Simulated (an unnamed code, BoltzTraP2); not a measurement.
# Strain and the band edges of LiCl

What does a small strain do to the gap and valleys of LiCl? The cell was relaxed beforehand at this level; its volume lies 11.0 % under that of the starting entry.

Calculated with the unnamed code; DFT LDA, scalar-relativistic, plane waves, PAW.

## (1) Set-up

The structure is hexagonal, space group P6_3mc (No. 186). Conventional cell: a = 3.798 Å, b = 3.798 Å, c = 6.043 Å, α = 90.00°, β = 90.00°, γ = 120.00°. Nearest to Li lie 4 Cl at 2.31 Å. Cl has 4 Li at 2.31 Å nearest. Farther neighbours and most contacts between anions are not listed.

Coordinates:

```cif
data_structure
_symmetry_space_group_name_H-M 'P6_3mc'
_symmetry_Int_Tables_number 186
_cell_length_a 3.7982
_cell_length_b 3.7982
_cell_length_c 6.0434
_cell_angle_alpha 90.000
_cell_angle_beta 90.000
_cell_angle_gamma 120.000
_cell_volume 75.50
loop_
_atom_site_label
_atom_site_type_symbol
_atom_site_symmetry_multiplicity
_atom_site_Wyckoff_symbol
_atom_site_fract_x
_atom_site_fract_y
_atom_site_fract_z
_atom_site_occupancy
Li1 Li 2 b 0.66667 0.33333 0.87873 1
Cl1 Cl 2 b 0.66667 0.33333 0.49627 1
```

## (2) Tighter thresholds

The runs that follow take small differences, which need a base closer to rest than an ordinary relaxation gives.

The input, input.yaml:

```yaml
crystal:
  lattice:
    - [3.7982039806, 0.0, 0.0]
    - [-1.8991019903, 3.2893411359, 0.0]
    - [0.0, 0.0, 6.0433601828]
  atoms:
    - { symbol: Li, position: [0.6666666667, 0.3333333333, 0.8787260396] }
    - { symbol: Li, position: [0.3333333333, 0.6666666667, 0.3787260396] }
    - { symbol: Cl, position: [0.6666666667, 0.3333333333, 0.4962749604] }
    - { symbol: Cl, position: [0.3333333333, 0.6666666667, 0.9962749604] }
kpoints:
  mp_grid: { grid: [9, 9, 4] }
hamiltonian:
  xc: lda
scf:
  occupations: { method: fixed }
output:
  forces: true
  stress: true
  eigenvalues: true
relax:
  adjacent_minimum: "off"
  f_tol: 0.001
  max_steps: 60
  cell: { stress_tol: 0.01 }
```

Started as:

```bash
$ dft run input.yaml --threads 2 --pin off --max-ram 5120MiB --backend cpu --events-out ev --progress --plain --runs-dir out
```

Numbers of over 12 decimals in the logs are rounded to 6 here.

Output:

```text
Engine: dft, x86_64-unknown-linux-gnu
Pseudopotentials: kind: paw
Pseudopotential: Li, paw, valence charge 3, recommended cutoff 420 eV (normal), Li.paw
Pseudopotential: Cl, paw, valence charge 7, recommended cutoff 420 eV (normal), Cl.paw
Functional definition: SPW92
  exchange = slater_x
  correlation = pw_c
Crystal: 4 atoms, lattice volume = 75.503 Å³
Basis set: ecut = 420 eV, 1461 PW (Γ)
[...]
cell:  # Å, volume = 75.4814 Å³
    - [3.799213, 0, 0]
    - [-1.899606, 3.290215, 0]
    - [0, 0, 6.038403]
  atoms:
    - { symbol: Li, position: [0.666667, 0.333333, 0.878901] }
    - { symbol: Li, position: [0.333333, 0.666667, 0.378901] }
    - { symbol: Cl, position: [0.666667, 0.333333, 0.496100] }
    - { symbol: Cl, position: [0.333333, 0.666667, 0.996100] }
[key lines of the parts left out:]
SCF converged after 4 iterations
Free energy (F): -2498.817330 eV
Fermi energy:    0.208487 eV
P = ⅓ Tr σ = 0.0029 GPa (0.029 kbar)
```

It took 6.8 s on 2 threads of Intel Xeon Platinum 8259CL at 2.50GHz (Skylake/Cascade Lake), shared host; peak memory 0.43 GiB; 13 s of CPU time.

Little changed from the start: no atom moved by 0.005 Å and no cell edge by 0.1 %.

Numbers from this step:

| Quantity | Value |
| --- | --- |
| free energy | -2498.8173 eV |
| pressure | 0.002901 GPa |
| energy per atom | -624.7043 eV |
| volume per atom | 18.87 Å³ |
| VBM k | 0, 0, 0 |
| CBM k | 0, 0, 0 |
| gap on the ground-state mesh | 5.857 eV |
| direct gap on the ground-state mesh | 5.857 eV |

## (3) Curvature at the band edges

The curvature is taken from levels at small steps around each extremum, in 13 directions and at two step lengths.

The input, input.yaml:

```yaml
crystal:
  lattice:
    - [3.7992126108, 0.0, 0.0]
    - [-1.8996063054, 3.2902146353, 0.0]
    - [0.0, 0.0, 6.0384026158]
  atoms:
    - { symbol: Li, position: [0.6666666667, 0.3333333333, 0.8789013455] }
    - { symbol: Li, position: [0.3333333333, 0.6666666667, 0.3789013455] }
    - { symbol: Cl, position: [0.6666666667, 0.3333333333, 0.4960996545] }
    - { symbol: Cl, position: [0.3333333333, 0.6666666667, 0.9960996545] }
kpoints:
  mp_grid: { grid: [9, 9, 4] }
hamiltonian:
  xc: lda
scf:
  occupations: { method: gaussian, width: 0.01 }
  n_extra_bands: 10
output:
  eigenvalues: true
  eigenstates:
    kpoints:
      - [0.0, 0.0, 0.0]
      - [0.004837308, -0.002418654, 0.0]
      - [0.0, 0.004189231, 0.0]
      - [0.0, 0.0, 0.007688333]
      - [0.003420493, 0.001251987, 0.0]
      - [0.003420493, -0.00467248, 0.0]
      - [0.003420493, -0.001710247, 0.005436472]
      - [0.003420493, -0.001710247, -0.005436472]
      [... 98 more points cut here ...]
checkpoint:
  read: start.run
  write: ck
  compress: false
  write_wavefunctions: false
  write_every: 100000
```

Output:

```text
[...]
Crystal: 4 atoms, lattice volume = 75.481 Å³
Basis set: ecut = 420 eV, 1461 PW (Γ)
Bands: 20, of which v1, the nominal top of the filled ones, is band 10 counted from 1 (9 counted from 0)
Symmetry: 12 space group operations
[...]
k-points: 36 of 324 (time reversal used)
[...]
--- Band table (eV; the first three rows and the last of 36) ---
  k-point 0: bands = [... 6 lower, -0.3192, 0.0888, 0.0888, 0.2085, 6.0656, 8.2878, 9.8115, 9.8115, ... 6 higher]
  k-point 1: bands = [... 6 lower, -0.2619, -0.2506, 0.0266, 0.0266, 6.5199, 8.0879, 9.8219, 9.8219, ... 6 higher]
  k-point 2: bands = [... 6 lower, -0.1201, -0.1201, -0.1201, -0.1201, 7.4267, 7.4267, 10.0428, 10.0428, ... 6 higher]
  k-point 35: bands = [... 6 lower, -1.5658, -1.5658, -0.2977, -0.2977, 8.6398, 8.6398, 8.8398, 8.8398, ... 6 higher]
[key lines of the parts left out:]
SCF converged after 2 iterations
Free energy (F): -2498.817330 eV
Fermi energy:    3.137062 eV
```

The job ended after 10 s (2 threads; peak memory 0.42 GiB).

This step gave:

* gap: 5.857 eV
* least direct gap at the extrema: 5.857 eV

Principal masses from central differences at 0.008 and 0.03 1/Å; none where several bands meet, where no mass tensor could be fitted or where the gap at the point is too small for a parabola. Band extrema:

| band | point | k1 | k2 | k3 | valleys in the zone | degeneracy | E - E_VBM (eV) | direct gap there (eV) | m1 (m_e) | m2 (m_e) | m3 (m_e) | DOS mass of one valley (m_e) | conductivity mass (m_e) | non-parabolicity (1/eV) |
| --- | --- | --- | --- | --- | --- | --- | --- | --- | --- | --- | --- | --- | --- | --- |
| conduction | Γ | 0 | 0 | 0 | 1 | 1 | 5.857 | 5.857 | 0.505 | 0.511 | 0.511 | 0.509 | 0.509 | - |
| valence | Γ | 0 | 0 | 0 | 1 | 1 | 0 | 5.857 | 0.503 | 3.7 | 3.7 | 1.9 | 1.19 | - |

The refined gap is 5.857 eV, within a few meV of the value on the ground-state mesh.

## (4) Strained cell: uniform, +0.5 %

Uniform scaling of the cell gives the volume potentials and the stiffness against it.

The cell differs from the one that the last finished run ended in (a 3.799 → 3.818 Å, b 3.799 → 3.818 Å, c 6.038 → 6.069 Å).

The input, input.yaml:

```yaml
crystal:
  lattice:
    - [3.8182086738, 0.0, 0.0]
    - [-1.9091043369, 3.3066657085, 0.0]
    - [0.0, 0.0, 6.0685946289]
  atoms:
    - { symbol: Li, position: [0.6666666667, 0.3333333333, 0.8789013455] }
    - { symbol: Li, position: [0.3333333333, 0.6666666667, 0.3789013455] }
    - { symbol: Cl, position: [0.6666666667, 0.3333333333, 0.4960996545] }
    - { symbol: Cl, position: [0.3333333333, 0.6666666667, 0.9960996545] }
kpoints:
  mp_grid: { grid: [6, 6, 4] }
hamiltonian:
  xc: lda
scf:
  occupations: { method: gaussian, width: 0.01 }
  n_extra_bands: 7
output:
  forces: true
  stress: true
  eigenvalues: true
  eigenstates: { kpoints: [[0.0, 0.0, 0.0], [0.0, 0.0, 0.0]] }
  write_potential: true
  volumetric_format: npy
relax:
  adjacent_minimum: "off"
  f_tol: 0.002
  max_steps: 30
```

Output:

```text
[...]
--- Relaxed structure (2 steps of the walk, 2 accepted, 0 SCFs on fresh bases) ---
  F+E_penalty+E_count = -2498.81575538 eV   max|allowed force component| = 9.124e-4 eV/Å
  atoms:
    - { symbol: Li, position: [0.666667, 0.333333, 0.878901] }
    - { symbol: Li, position: [0.333333, 0.666667, 0.3789013455] }
    - { symbol: Cl, position: [0.666667, 0.333333, 0.4960996545] }
    - { symbol: Cl, position: [0.333333, 0.666667, 0.9960996545] }
[key lines of the parts left out:]
SCF converged after 2 iterations
Free energy (F): -2498.815755 eV
Fermi energy:    2.997879 eV
P = ⅓ Tr σ = -0.4339 GPa (-4.339 kbar)
```

Run time: 2.8 s. Hardware: 2 threads; peak memory 0.4 GiB.

Hardly anything moved in the relaxation; the energy changed by under 0.2 meV an atom.

From the run's Fermi level; bands 1 to 10 are filled. Levels at the listed points:

| k1 | k2 | k3 | band 8 (eV) | band 9 (eV) | band 10 (eV) | band 11 (eV) | band 12 (eV) | band 13 (eV) |
| --- | --- | --- | --- | --- | --- | --- | --- | --- |
| 0 | 0 | 0 | -3.019 | -3.019 | -2.902 | 2.902 | 5.135 | 6.692 |
| 0 | 0 | 0 | -3.019 | -3.019 | -2.902 | 2.902 | 5.135 | 6.692 |

The pressure is -0.43 GPa.

## (5) Strained cell: uniform, -0.5 %

The same strain reversed: the difference of the two runs gives the linear term.

The cell differs from the one that the last finished run ended in (a 3.818 → 3.780 Å, b 3.818 → 3.780 Å, c 6.069 → 6.008 Å).

input.yaml: that of step 4 with these lines changed.

```diff
@@ -2,5 +2,5 @@
   lattice:
-    - [3.8182086738, 0.0, 0.0]
-    - [-1.9091043369, 3.3066657085, 0.0]
-    - [0.0, 0.0, 6.0685946289]
+    - [3.7802165477, 0.0, 0.0]
+    - [-1.8901082739, 3.2737635621, 0.0]
+    - [0.0, 0.0, 6.0082106027]
   atoms:
```

Output:

```text
[...]
Crystal: 4 atoms, lattice volume = 74.355 Å³
Basis set: ecut = 420 eV, 1461 PW (Γ)
Bands: 17, of which v1, the nominal top of the filled ones, is band 10 counted from 1 (9 counted from 0)
Symmetry: 12 space group operations
[...]
k-points: 21 of 144 (time reversal used)
[...]
--- Relaxed structure (2 steps of the walk, 2 accepted, 0 SCFs on fresh bases) ---
  F+E_penalty+E_count = -2498.81566015 eV   max|allowed force component| = 1.202e-3 eV/Å
  atoms:
    - { symbol: Li, position: [0.666667, 0.333333, 0.878901] }
    - { symbol: Li, position: [0.333333, 0.666667, 0.378901] }
    - { symbol: Cl, position: [0.666667, 0.333333, 0.496100] }
    - { symbol: Cl, position: [0.333333, 0.666667, 0.996100] }
[key lines of the parts left out:]
SCF converged after 2 iterations
Free energy (F): -2498.815660 eV
Fermi energy:    3.279662 eV
P = ⅓ Tr σ = 0.4716 GPa (4.716 kbar)
```

Elapsed: 3 s, on 2 threads; peak memory 0.4 GiB; 5.5 s of CPU time.

No atom moved by 0.005 Å in the relaxation.

From the run's Fermi level; bands 1 to 10 are filled. Levels at the listed points:

| k1 | k2 | k3 | band 8 (eV) | band 9 (eV) | band 10 (eV) | band 11 (eV) | band 12 (eV) | band 13 (eV) |
| --- | --- | --- | --- | --- | --- | --- | --- | --- |
| 0 | 0 | 0 | -3.078 | -3.078 | -2.956 | 2.956 | 5.167 | 6.655 |
| 0 | 0 | 0 | -3.078 | -3.078 | -2.956 | 2.956 | 5.167 | 6.655 |

The pressure is 0.47 GPa.

## (6) Strained cell: along x, +0.5 %

A stretch along x gives the potentials and stresses for that axis.

The cell differs from the one that the last finished run ended in (a 3.780 → 3.818 Å, b 3.780 → 3.804 Å, c 6.008 → 6.038 Å).

input.yaml: that of step 5 with these lines changed.

```diff
@@ -2,5 +2,5 @@
   lattice:
-    - [3.7802165477, 0.0, 0.0]
-    - [-1.8901082739, 3.2737635621, 0.0]
-    - [0.0, 0.0, 6.0082106027]
+    - [3.8182086738, 0.0, 0.0]
+    - [-1.9091043369, 3.2902146353, 0.0]
+    - [0.0, 0.0, 6.0384026158]
   atoms:
```

Output:

```text
[...]
Crystal: 4 atoms, lattice volume = 75.859 Å³
Basis set: ecut = 420 eV, 1461 PW (Γ)
Bands: 17, of which v1, the nominal top of the filled ones, is band 10 counted from 1 (9 counted from 0)
Symmetry: 4 space group operations
[...]
k-points: 39 of 144 (time reversal used)
[...]
--- Relaxed structure (3 steps of the walk, 3 accepted, 0 SCFs on fresh bases) ---
  F+E_penalty+E_count = -2498.81707546 eV   max|allowed force component| = 2.129e-4 eV/Å
  atoms:
    - { symbol: Li, position: [0.666809, 0.333618, 0.879198] }
    - { symbol: Li, position: [0.333191, 0.666382, 0.379198] }
    - { symbol: Cl, position: [0.667265, 0.334530, 0.495803] }
    - { symbol: Cl, position: [0.332735, 0.665470, 0.995803] }
[key lines of the parts left out:]
SCF converged after 4 iterations
Free energy (F): -2498.817075 eV
Fermi energy:    3.094185 eV
P = ⅓ Tr σ = -0.1479 GPa (-1.479 kbar)
```

Wall time 6.8 s (2 threads); peak memory 0.43 GiB; 13 s of CPU time.

Hardly anything moved in the relaxation; the energy changed by under 0.2 meV an atom.

From the run's Fermi level; bands 1 to 10 are filled. Levels at the listed points:

| k1 | k2 | k3 | band 8 (eV) | band 9 (eV) | band 10 (eV) | band 11 (eV) | band 12 (eV) | band 13 (eV) |
| --- | --- | --- | --- | --- | --- | --- | --- | --- |
| 0 | 0 | 0 | -3.053 | -3.038 | -2.916 | 2.916 | 5.141 | 6.641 |
| 0 | 0 | 0 | -3.053 | -3.038 | -2.916 | 2.916 | 5.141 | 6.641 |

## (7) Strained cell: along x, -0.5 %

The opposite sign, so that central differences cancel the even orders.

The cell differs from the one that the last finished run ended in (a 3.818 → 3.780 Å, b 3.804 → 3.794 Å, γ 120.1 → 119.9°).

input.yaml: that of step 6 with these lines changed.

```diff
@@ -2,4 +2,4 @@
   lattice:
-    - [3.8182086738, 0.0, 0.0]
-    - [-1.9091043369, 3.2902146353, 0.0]
+    - [3.7802165477, 0.0, 0.0]
+    - [-1.8901082739, 3.2902146353, 0.0]
     - [0.0, 0.0, 6.0384026158]
```

Output:

```text
[...]
Crystal: 4 atoms, lattice volume = 75.104 Å³
Basis set: ecut = 420 eV, 1461 PW (Γ)
Bands: 17, of which v1, the nominal top of the filled ones, is band 10 counted from 1 (9 counted from 0)
Symmetry: 4 space group operations
[...]
k-points: 39 of 144 (time reversal used)
[...]
--- Relaxed structure (3 steps of the walk, 3 accepted, 0 SCFs on fresh bases) ---
  F+E_penalty+E_count = -2498.81705348 eV   max|allowed force component| = 2.739e-4 eV/Å
  atoms:
    - { symbol: Li, position: [0.666532, 0.333065, 0.878611] }
    - { symbol: Li, position: [0.333468, 0.666935, 0.378611] }
    - { symbol: Cl, position: [0.666059, 0.332118, 0.496390] }
    - { symbol: Cl, position: [0.333941, 0.667882, 0.996390] }
[key lines of the parts left out:]
SCF converged after 4 iterations
Free energy (F): -2498.817053 eV
Fermi energy:    3.180409 eV
P = ⅓ Tr σ = 0.1574 GPa (1.574 kbar)
```

Elapsed: 6.7 s, on 2 threads; peak memory 0.43 GiB; 13 s of CPU time.

No atom moved by 0.005 Å in the relaxation.

From the run's Fermi level; bands 1 to 10 are filled. Levels at the listed points:

| k1 | k2 | k3 | band 8 (eV) | band 9 (eV) | band 10 (eV) | band 11 (eV) | band 12 (eV) | band 13 (eV) |
| --- | --- | --- | --- | --- | --- | --- | --- | --- |
| 0 | 0 | 0 | -3.059 | -3.043 | -2.941 | 2.941 | 5.16 | 6.658 |
| 0 | 0 | 0 | -3.059 | -3.043 | -2.941 | 2.941 | 5.16 | 6.658 |

(Continued in part 2 of 2.)

[Launcher and loader lines and one remark on files are left out of these logs.]

[Logs are printed without paths, hosts, clocks, repeated set-up lines and the standing remarks that a program may print on its own settings, such as how far it seeks lower states.]

[Hosts, paths, dates, database ids (printed as entryN), source tags and the programs' standing remarks are cut or masked in the printed files.]
